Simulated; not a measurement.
# Magnetic state of ZrMn2 from several starts

Wanted: the moments of ZrMn2 and the energy of each order that was tried.

Calculated with an electronic-structure code; PBE; plane-wave spin-polarised DFT, collinear, default PAW files, self-consistent single point.

In doubt: couplings from runs with rigid moments are approximate, which bears on exchange couplings and what follows from them.

**1. The starting structure**

It takes space group Fd-3m (No. 227, cubic). The conventional cell has a = 7.016 Å, b = 7.016 Å, c = 7.016 Å, α = 90.00°, β = 90.00°, γ = 90.00°. Nearest to Zr lie 12 Mn at 2.91 Å and 4 Zr at 3.04 Å. Mn has 6 Mn at 2.48 Å and 6 Zr at 2.91 Å nearest. Farther neighbours are not listed.

Coordinates:

```cif
data_structure
_symmetry_space_group_name_H-M 'P 1'
_symmetry_Int_Tables_number 1
_cell_length_a 4.9613
_cell_length_b 4.9613
_cell_length_c 4.9613
_cell_angle_alpha 60.000
_cell_angle_beta 60.000
_cell_angle_gamma 60.000
_cell_volume 86.35
loop_
_atom_site_label
_atom_site_type_symbol
_atom_site_fract_x
_atom_site_fract_y
_atom_site_fract_z
_atom_site_occupancy
Zr1 Zr 0.00000 0.00000 0.00000 1
Zr2 Zr 0.25000 0.25000 0.25000 1
Mn3 Mn 0.62500 0.62500 0.62500 1
Mn4 Mn 0.12500 0.62500 0.62500 1
Mn5 Mn 0.62500 0.12500 0.62500 1
Mn6 Mn 0.62500 0.62500 0.12500 1
```

**2. Order 1, typed as ferro ++++**

The first start has every moment pointing the same way.

Contents of input.yaml:

```yaml
crystal:
  lattice:
    - [0.0, 3.5081745891, 3.5081745891]
    - [3.5081745891, 0.0, 3.5081745891]
    - [3.5081745891, 3.5081745891, 0.0]
  atoms:
    - { symbol: Zr, position: [0.0, 0.0, 0.0] }
    - { symbol: Zr, position: [0.25, 0.25, 0.25] }
    - { symbol: Mn, position: [0.625, 0.625, 0.625], spin: 3.5 }
    - { symbol: Mn, position: [0.125, 0.625, 0.625], spin: 3.5 }
    - { symbol: Mn, position: [0.625, 0.125, 0.625], spin: 3.5 }
    - { symbol: Mn, position: [0.625, 0.625, 0.125], spin: 3.5 }
magnetization:
  spin_polarized: true
kpoints:
  mp_grid: { grid: [12, 12, 12] }
hamiltonian:
  xc: pbe
scf:
  occupations: { method: fermi_dirac, width: 0.1 }
  lower_state_search: "off"
checkpoint:
  write: ground.run
  compress: false
  write_wavefunctions: false
  write_every: 100000
```

Command:

```console
$ dft run input.yaml --threads 4 --pin off --max-ram 8192MiB --backend cpu --events-out ev --progress --plain --runs-dir out
```

Numbers of over 12 decimals in the logs are rounded to 6 here.

The log of the run:

```text
Engine: dft, aarch64-unknown-linux-gnu
Pseudopotentials: kind: paw
Pseudopotential: Zr, paw, valence charge 12, recommended cutoff 420 eV (normal), Zr.paw
Pseudopotential: Mn, paw, valence charge 15, recommended cutoff 420 eV (normal), Mn.paw
Functional definition: PBE
  parameter kappa = 0.804
  parameter beta = 0.066725
  exchange = pbe_x(kappa = kappa, mu = beta*pi^2/3)
  correlation = pbe_c(beta = beta)
Crystal: 6 atoms, lattice volume = 86.352 Å³
Basis set: ecut = 420 eV, 1687 PW (Γ)
Bands: 59, of which v1, the nominal top of the filled ones, is band 42 counted from 1 (41 counted from 0)
Symmetry: 48 space group operations
Space group: Fd-3m (ITA 227), of the structure as read, at distance tolerance 4.4e-5 Å
Magnetic group: BNS 227.128 (UNI 1630), of the structure as read, at distance tolerance 4.4e-5 Å
k-points: 72 of 1728
Non-local potential: Zr, projectors of the file, l = 0: 3, l = 1: 2, l = 2: 2, l = 3: 2
Non-local potential: Mn, projectors of the file, l = 0: 3, l = 1: 2, l = 2: 3, l = 3: 1
PAW form: soft (Blöchl's): semilocal exchange-correlation on the pseudo side does not see the compensation charge
PAW one-centre angular grid: Zr, 590 points (default); XC on 64 Gauss nodes
PAW one-centre angular grid: Mn, 590 points (default); XC on 64 Gauss nodes
Initial density: superposition of atomic densities (chi_scale 0.1, normalization cell)
Starting moments: Σ|m| = 14 μB on 4 of 6 sites
Initial wavefunctions: pseudopotential atomic-orbital guess
Functional: x = pbe(κ = 0.804, μ = 0.219515), c = pbe(β = 0.066725)
SCF iter   1: F=—  HF=-23963.385883 eV  |F-HF|=—  |Δ(HF+E_count)|=         —  Δρ=8.81e-2 (↑7.83e-2 ↓8.81e-2)  dr2=7.39e0  dr2_m=4.97e0  M=8.231 μB ∫|m|=9.917 μB  β_m=0.30  ethr=3.10e-3  ⟨swp⟩=5.2  Hψ=25654  notcnv=0  defer=7
preconditioner: auto → Kerker (q_TF=auto, 2.716 Å⁻¹)  [metal: Δε(μ)=0.000 eV  Ē_g=11.156 eV  σ=0.100 eV  W_gap=0.00  n_scr=26 (ndim 8)  ℏωp=27.7 eV  f_vac=0.000  D(μ)=8.32/eV (n_scr^D=112)]
spin=Collinear: Kerker preconditioning applied to the charge; magnetization (m = ρ↑ − ρ↓) channel mixes plain (no charge-response kernel on spin).
SCF iter   2: F=—  HF=-23962.739992 eV  |F-HF|=—  |Δ(HF+E_count)|=   6.46e-1  Δρ=9.49e-2 (↑9.49e-2 ↓7.46e-2)  dr2=2.28e0  dr2_m=5.46e0  M=7.802 μB ∫|m|=10.061 μB  β_m=0.30  ethr=3.10e-3  ⟨swp⟩=2.0  Hψ=11551  notcnv=0  defer=371
SCF iter   3: F=—  HF=-23962.861689 eV  |F-HF|=—  |Δ(HF+E_count)|=   1.22e-1  Δρ=6.69e-2 (↑6.64e-2 ↓6.69e-2)  dr2=9.04e-1  dr2_m=3.44e0  M=7.181 μB ∫|m|=9.689 μB  β_m=0.30  ethr=2.72e-3  ⟨swp⟩=2.4  Hψ=12493  notcnv=0  defer=371
Mixer restart at iter 3: flushing history
spin-set hold released at iteration 3 (the charge has settled, or the pull on large starting moments outlasts its swing): the magnetisation degrees of freedom join the quasi-Newton model from the next iteration; the mixer history was flushed
SCF iter   4: F=—  HF=-23963.214210 eV  |F-HF|=—  |Δ(HF+E_count)|=   3.53e-1  Δρ=6.51e-2 (↑6.51e-2 ↓5.33e-2)  dr2=3.79e-1  dr2_m=2.73e0  M=6.466 μB ∫|m|=9.133 μB  β_m=0.54  ethr=1.08e-3  ⟨swp⟩=2.1  Hψ=10841  notcnv=0  defer=356
SCF iter   5: F=—  HF=-23964.451722 eV  |F-HF|=—  |Δ(HF+E_count)|=    1.24e0  Δρ=5.21e-2 (↑2.37e-2 ↓5.21e-2)  dr2=5.83e0  dr2_m=1.92e-1  M=5.297 μB ∫|m|=7.848 μB  β_m=0.53  ethr=4.51e-4  ⟨swp⟩=2.8  Hψ=17573  notcnv=0  defer=357
SCF iter   6: F=—  HF=-23964.210533 eV  |F-HF|=—  |Δ(HF+E_count)|=   2.41e-1  Δρ=1.16e-2 (↑1.16e-2 ↓6.03e-3)  dr2=1.11e-1  dr2_m=5.34e-2  M=3.362 μB ∫|m|=5.954 μB  β_m=0.76  ethr=4.51e-4  ⟨swp⟩=2.8  Hψ=15929  notcnv=0  defer=253
SCF iter   7: F=—  HF=-23964.254657 eV  |F-HF|=—  |Δ(HF+E_count)|=   4.41e-2  Δρ=9.38e-3 (↑9.38e-3 ↓3.54e-3)  dr2=4.47e-2  dr2_m=3.16e-2  M=3.315 μB ∫|m|=5.497 μB  β_m=0.88  ethr=1.32e-4  ⟨swp⟩=2.1  Hψ=12436  notcnv=0  defer=253
SCF iter   8: F=—  HF=-23964.289807 eV  |F-HF|=—  |Δ(HF+E_count)|=   3.51e-2  Δρ=3.12e-3 (↑8.89e-4 ↓3.12e-3)  dr2=6.77e-3  dr2_m=2.51e-3  M=3.088 μB ∫|m|=4.705 μB  β_m=0.94  ethr=5.32e-5  ⟨swp⟩=2.5  Hψ=14095  notcnv=0  defer=253
SCF iter   9: F=—  HF=-23964.294739 eV  |F-HF|=—  |Δ(HF+E_count)|=   4.93e-3  Δρ=1.17e-3 (↑1.17e-3 ↓2.87e-4)  dr2=1.97e-3  dr2_m=2.17e-4  M=2.926 μB ∫|m|=4.275 μB  β_m=0.97  ethr=8.06e-6  ⟨swp⟩=2.0  Hψ=11314  notcnv=0  defer=238
SCF iter  10: F=—  HF=-23964.294934 eV  |F-HF|=—  |Δ(HF+E_count)|=   1.95e-4  Δρ=6.31e-4 (↑6.31e-4 ↓3.04e-4)  dr2=5.15e-4  dr2_m=5.52e-5  M=2.904 μB ∫|m|=4.203 μB  β_m=0.87  ethr=2.35e-6  ⟨swp⟩=1.7  Hψ=9432  notcnv=0  defer=236
SCF iter  11: F=—  HF=-23964.294908 eV  |F-HF|=—  |Δ(HF+E_count)|=   2.58e-5  Δρ=2.13e-4 (↑1.47e-4 ↓2.13e-4)  dr2=6.99e-5  dr2_m=9.31e-6  M=2.899 μB ∫|m|=4.183 μB  β_m=0.94  ethr=6.13e-7  ⟨swp⟩=1.5  Hψ=9295  notcnv=0  defer=234
SCF iter  12: F=—  HF=-23964.294910 eV  |F-HF|=—  |Δ(HF+E_count)|=   1.79e-6  Δρ=4.70e-5 (↑4.70e-5 ↓3.21e-5)  dr2=3.08e-6  dr2_m=4.45e-7  M=2.891 μB ∫|m|=4.170 μB  β_m=0.97  ethr=8.32e-8  ⟨swp⟩=1.4  Hψ=8566  notcnv=0  defer=232
iter 13 did not close the SCF: its close was put off for a magnetic moment that had not settled (scf_convergence_deferred on its scf_iter line)
SCF iter  13: F=-23964.294911 eV  HF=-23964.294911 eV  |F-HF|=8.43e-9  |Δ(HF+E_count)|=   8.21e-7  Δρ=9.59e-6 (↑9.59e-6 ↓4.60e-6)  dr2=4.32e-8  dr2_m=2.87e-8  M=2.890 μB ∫|m|=4.169 μB  β_m=0.98  ethr=1.19e-10  ⟨swp⟩=2.0  Hψ=24389  notcnv=0
SCF iter  14: F=-23964.294911 eV  HF=-23964.294911 eV  |F-HF|=7.83e-9  |Δ(HF+E_count)|=   6.20e-8  Δρ=3.74e-6 (↑3.74e-6 ↓1.12e-6)  dr2=1.04e-8  dr2_m=3.45e-9  M=2.891 μB ∫|m|=4.169 μB  ethr=5.14e-11  ⟨swp⟩=1.0  Hψ=23157  notcnv=0
SCF 1 converged in 14 iterations: F = -23964.294911 eV  dr2 = 1.04e-8
  greatest PAW one-centre occupation: 1.000 electrons in one spin orbital (limit 2), on the Mn atom at site 5 (counted from 0), in its partial waves of l = 0
SCF converged after 14 iterations
Magnetization: 2.8906 μB (43.4453 up, 40.5547 down)
Absolute magnetization: 4.1690 μB (∫|ρ↑−ρ↓|, with the PAW one-centre terms)
Spin contamination: 0.2050 ħ² per cell (⟨S²⟩ above its minimum at these occupations)
Per-site moments (μB) at R_I (Å): [(-0.183965, 1.199890), (-0.183965, 1.199890), (0.865480, 1.023270), (0.865480, 1.023270), (0.865480, 1.023270), (0.865480, 1.023270)]
Free energy (F): -23964.294911 eV
Harris-Foulkes:  -23964.294911 eV  (|F-HF|=7.83e-9)
Internal energy: -23964.066482 eV  (E = F + TS)
E sigma→0 (E₀):  -23964.180696 eV
Entropy (-TS):   -0.228429 eV (-38.072 meV/atom)
Fermi energy:    17.522106 eV
--- Per-component energies (eV) ---
  E_band       = -887.645776
  E_kinetic    = 1898.473624
  E_local      = -8785.539741  (includes V_loc(G=0)·N_el)
  E_nonlocal   = 1108.051924
  E_hartree    = 3600.953893
  E_xc         = -786.440796
  E_vxc        = -975.245842  (∫ρ·V_xc dr)
  E_paw        = -11095.030410  (= ΣΔE_a)
  E_vpaw       = -1335.304097  (= ΣTr[D̂ρ^β])
  E_aug_tail   = 0.000016  (compensation charges beyond the density's cutoff)
  E_ewald      = -9904.534991
  E_smearing   = -0.228429  (= −TS)
  E_closure    = 0.000000  (closes the sum)
  Σ components = -23964.294911   (vs F -23964.294911, Δ=0.00e0)
```

The job ended after 14 s (4 threads of Arm Neoverse V2, shared host; peak memory 0.79 GiB).

Site moment by atom:

```
atom  site moment (μB)
 Zr1            -0.184
 Zr2            -0.184
 Mn3             0.865
 Mn4             0.865
 Mn5             0.865
 Mn6             0.865
```

The run ends ferrimagnetic, with moments up to 0.865 μB.

**3. Order 2, typed as antiferro ++−−**

Now an order with opposed moments, at the same cutoff and smearing.

input.yaml: that of step 2 with these lines changed.

```diff
@@ -10,4 +10,4 @@
     - { symbol: Mn, position: [0.125, 0.625, 0.625], spin: 3.5 }
-    - { symbol: Mn, position: [0.625, 0.125, 0.625], spin: 3.5 }
-    - { symbol: Mn, position: [0.625, 0.625, 0.125], spin: 3.5 }
+    - { symbol: Mn, position: [0.625, 0.125, 0.625], spin: -3.5 }
+    - { symbol: Mn, position: [0.625, 0.625, 0.125], spin: -3.5 }
 magnetization:
```

The log of the run:

```text
[...]
Crystal: 6 atoms, lattice volume = 86.352 Å³
Basis set: ecut = 420 eV, 1687 PW (Γ)
Bands: 59, of which v1, the nominal top of the filled ones, is band 42 counted from 1 (41 counted from 0)
Symmetry: 8 space group operations
[...]
k-points: 280 of 1728
[...]
Starting moments: Σ|m| = 14 μB on 4 of 6 sites
Starting magnetic order: altermagnet, d-wave, planar spin-momentum locking; spin-degenerate planes through Γ normal to [1 -1 1], [1 1 -1] of the run's lattice
[...]
SCF iter   1: F=—  HF=-23964.262631 eV  |F-HF|=—  |Δ(HF+E_count)|=         —  Δρ=7.51e-2 (↑7.51e-2 ↓7.51e-2)  dr2=4.30e0  dr2_m=3.90e0  M=-0.000 μB ∫|m|=10.210 μB  β_m=0.30  ethr=3.10e-3  ⟨swp⟩=4.3  Hψ=100178  notcnv=0  defer=153
[...]
SCF iter  16: F=-23964.233550 eV  HF=-23964.233550 eV  |F-HF|=3.00e-8  |Δ(HF+E_count)|=  4.33e-10  Δρ=4.19e-6 (↑4.19e-6 ↓1.92e-6)  dr2=3.12e-8  dr2_m=2.11e-9  M=-0.001 μB ∫|m|=4.482 μB  ethr=1.19e-10  ⟨swp⟩=2.1  Hψ=59693  notcnv=0
SCF 1 converged in 16 iterations: F = -23964.233550 eV  dr2 = 3.12e-8
[...]
SCF converged after 16 iterations
Magnetization: -0.0013 μB (41.9994 up, 42.0006 down)
Absolute magnetization: 4.4843 μB (∫|ρ↑−ρ↓|, with the PAW one-centre terms)
[...]
Per-site moments (μB) at R_I (Å): [(7.918964142054804e-5, 1.199890), (7.918964142083165e-5, 1.199890), (1.006417, 1.023270), (1.006417, 1.023270), (-1.007179, 1.023270), (-1.007179, 1.023270)]
Free energy (F): -23964.233550 eV
[...]
Internal energy: -23963.958891 eV  (E = F + TS)
E sigma→0 (E₀):  -23964.096221 eV
Entropy (-TS):   -0.274659 eV (-45.776 meV/atom)
Fermi energy:    17.570924 eV
[...]
```

Elapsed: 51 s, on 4 threads; peak memory 1.9 GiB.

Site moment by atom:

```
atom  site moment (μB)
 Zr1              0.00
 Zr2              0.00
 Mn3              1.01
 Mn4              1.01
 Mn5             -1.01
 Mn6             -1.01
```

The run ends antiferromagnetic, with moments up to 1.01 μB, 10.2 meV an atom above the first run in free energy.

**4. Order 3, typed as antiferro q=(0,1/2,1/2) +−+−+−−+**

Wavevectors q are in fractions of the reciprocal vectors of the first cell as typed.

The cell is doubled to 12 atoms to hold this order.

input.yaml, the sections that differ from step 3:

```yaml
crystal:
  lattice:
    - [0.0, 3.5081745891, 3.5081745891]
    - [7.0163491782, 0.0, 7.0163491782]
    - [7.0163491782, 3.5081745891, 3.5081745891]
  atoms:
    - { symbol: Zr, position: [0.0, 0.0, 0.0] }
    - { symbol: Zr, position: [0.0, 0.5, 0.0] }
    - { symbol: Zr, position: [0.25, 0.0, 0.25] }
    - { symbol: Zr, position: [0.25, 0.5, 0.25] }
    - { symbol: Mn, position: [0.625, 0.0, 0.625], spin: 3.5 }
    - { symbol: Mn, position: [0.625, 0.5, 0.625], spin: -3.5 }
    - { symbol: Mn, position: [0.125, 0.0, 0.625], spin: 3.5 }
    - { symbol: Mn, position: [0.125, 0.5, 0.625], spin: -3.5 }
    - { symbol: Mn, position: [0.625, 0.75, 0.625], spin: 3.5 }
    - { symbol: Mn, position: [0.625, 0.25, 0.625], spin: -3.5 }
    - { symbol: Mn, position: [0.625, 0.25, 0.125], spin: -3.5 }
    - { symbol: Mn, position: [0.625, 0.75, 0.125], spin: 3.5 }
kpoints:
  mp_grid: { grid: [12, 6, 12] }
# magnetization, hamiltonian, scf, checkpoint: as in step 3
```

The log of the run:

```text
[...]
Free energy (F): -47928.484087 eV
[...]
Internal energy: -47927.914755 eV  (E = F + TS)
E sigma→0 (E₀):  -47928.199421 eV
Entropy (-TS):   -0.569332 eV (-47.444 meV/atom)
Fermi energy:    17.570270 eV
[...]
[key lines of the parts left out:]
SCF converged after 28 iterations
Magnetization: 0.0000 μB (84.0000 up, 84.0000 down)
```

It took 3.9 min on 4 threads; peak memory 3.6 GiB; 15 min of CPU time.

Site moment by atom:

```
atom  site moment (μB)
 Zr1              0.03
 Zr2             -0.03
 Zr3              0.03
 Zr4             -0.03
 Mn5              1.22
 Mn6             -1.22
 Mn7              1.22
 Mn8             -1.22
 Mn9              0.00
Mn10              0.00
Mn11              0.00
Mn12              0.00
```

The run ends antiferromagnetic, with moments up to 1.22 μB; some typed moments fell under 0.15 μB, 8.81 meV an atom above the first run in free energy.

**5. Run 4 (antiferro q=(0,1/2,1/2) +−+−+−+−)**

A self-consistent run from these starting moments shows which magnetic state they lead to.

The cell is doubled to 12 atoms to hold this order.

input.yaml: that of step 4 with these lines changed.

```diff
@@ -16,4 +16,4 @@
     - { symbol: Mn, position: [0.625, 0.25, 0.625], spin: -3.5 }
-    - { symbol: Mn, position: [0.625, 0.25, 0.125], spin: -3.5 }
-    - { symbol: Mn, position: [0.625, 0.75, 0.125], spin: 3.5 }
+    - { symbol: Mn, position: [0.625, 0.25, 0.125], spin: 3.5 }
+    - { symbol: Mn, position: [0.625, 0.75, 0.125], spin: -3.5 }
 magnetization:
```

The log of the run:

```text
[...]
Crystal: 12 atoms, lattice volume = 172.704 Å³
Basis set: ecut = 420 eV, 3379 PW (Γ), FFT grids on a1, a2−a3, −a1+a3
Bands: 118, of which v1, the nominal top of the filled ones, is band 84 counted from 1 (83 counted from 0)
Symmetry: 8 space group operations
[...]
k-points: 100 of 864 (time reversal used)
[...]
Free energy (F): -47928.507025 eV
[...]
Internal energy: -47927.967473 eV  (E = F + TS)
E sigma→0 (E₀):  -47928.237249 eV
Entropy (-TS):   -0.539552 eV (-44.963 meV/atom)
Fermi energy:    17.569038 eV
[...]
[key lines of the parts left out:]
SCF converged after 15 iterations
Magnetization: 0.0000 μB (84.0000 up, 84.0000 down)
```

Wall time 81 s (4 threads); peak memory 2.3 GiB.

The run ends antiferromagnetic, with moments up to 1.04 μB, 6.90 meV an atom above the first run in free energy.

**6. Energies of the orders**

Lowest of the starts tried; no proof of the ground state; «order kept» is no where a typed moment turned over or fell under 0.15 μB. Ranking, by row:

```
                     typed order        final state  order kept  energy over the lowest (meV an atom)  energy (meV a magnetic atom)  largest moment (μB)  net moment (μB a cell)  atoms
                      ferro ++++      ferrimagnetic         yes                                     0                             0                0.865                   2.891      6
antiferro q=(0,1/2,1/2) +-+-+-+-  antiferromagnetic         yes                                   6.9                         10.35                1.041                       0     12
antiferro q=(0,1/2,1/2) +-+-+--+  antiferromagnetic          no                                 8.811                         13.22                1.224                       0     12
                  antiferro ++--  antiferromagnetic         yes                                 10.23                         15.34                1.007                  -0.001      6
```

**7. Do the couplings give these energies?**

Couplings from a run on the lowest state (rigid moments), the nearest shells, then any above a tenth of the largest J:

```
 pair  distance (Å)  mean J (meV)  range within the shell (meV)
Mn–Mn          2.48          1.06                             0
Mn–Mn          4.30         0.130                             0
Mn–Mn          4.96       -0.0480                          0.34
Mn–Mn          5.55         0.288                             0
Mn–Mn          6.56        0.0942                             0
Mn–Mn          7.02         0.295                             0
```

With E = −Σ J e·e over ordered pairs, summed pair by pair out to 7.44 Å, the orders cost (meV a magnetic atom):

```
                     typed order  self-consistent  from the couplings
                      ferro ++++              0.0                 0.0
antiferro q=(0,1/2,1/2) +-+-+-+-             10.3                10.7
                  antiferro ++--             15.3                17.8
```

**8. Outcome**

```
lowest state found                : ferrimagnetic (typed ferro ++++)
largest site moment in that state : 0.865 μB
net moment a cell in that state   : 2.89 μB
next state                        : antiferromagnetic, 10.3 meV a magnetic atom higher
```

**Reading.** Of the runs that finished, the ferrimagnetic state from the start «ferro ++++» lies lowest, with moments up to 0.865 μB, 10 meV a magnetic atom below the next, an antiferromagnetic state. 1 of 4 starts lost or turned typed moments, so their energies belong to the state reached, not the one typed. The couplings rank the orders as the self-consistent runs do; the largest miss is 2.47 meV, on an order at 15.3 meV. These are free energies at a smearing of 0.1 eV; extrapolated to zero width the step to the next state is 15.5 meV a magnetic atom.

Caveats: Only free energies at a smearing of 0.1 eV are compared; with states at the Fermi level the differences shift at zero width. Only 4 distinct end states were reached, which is no proof of the ground state: further patterns and wavevectors are not in the ranking. The cell is a computed entry of a database, at its computed volume; whether it is the phase that this substance takes at low temperature was not checked, so the results belong to this structure alone. The program's own search for lower states was off in the run that this rests on.

[Logs and program files are shortened in this print: banners, set-up blocks, solver, clock and traceback lines can be left out without a mark of their own.]

[Logs are printed without paths, hosts, clocks, repeated set-up lines and the standing remarks that a program may print on its own settings, such as how far it seeks lower states.]

[Hosts, paths, dates, database ids (printed as entryN), source tags and the programs' standing remarks are cut or masked in the printed files.]

[Where a cell is said to come from a database of computed structures, the database is the Materials Project.]
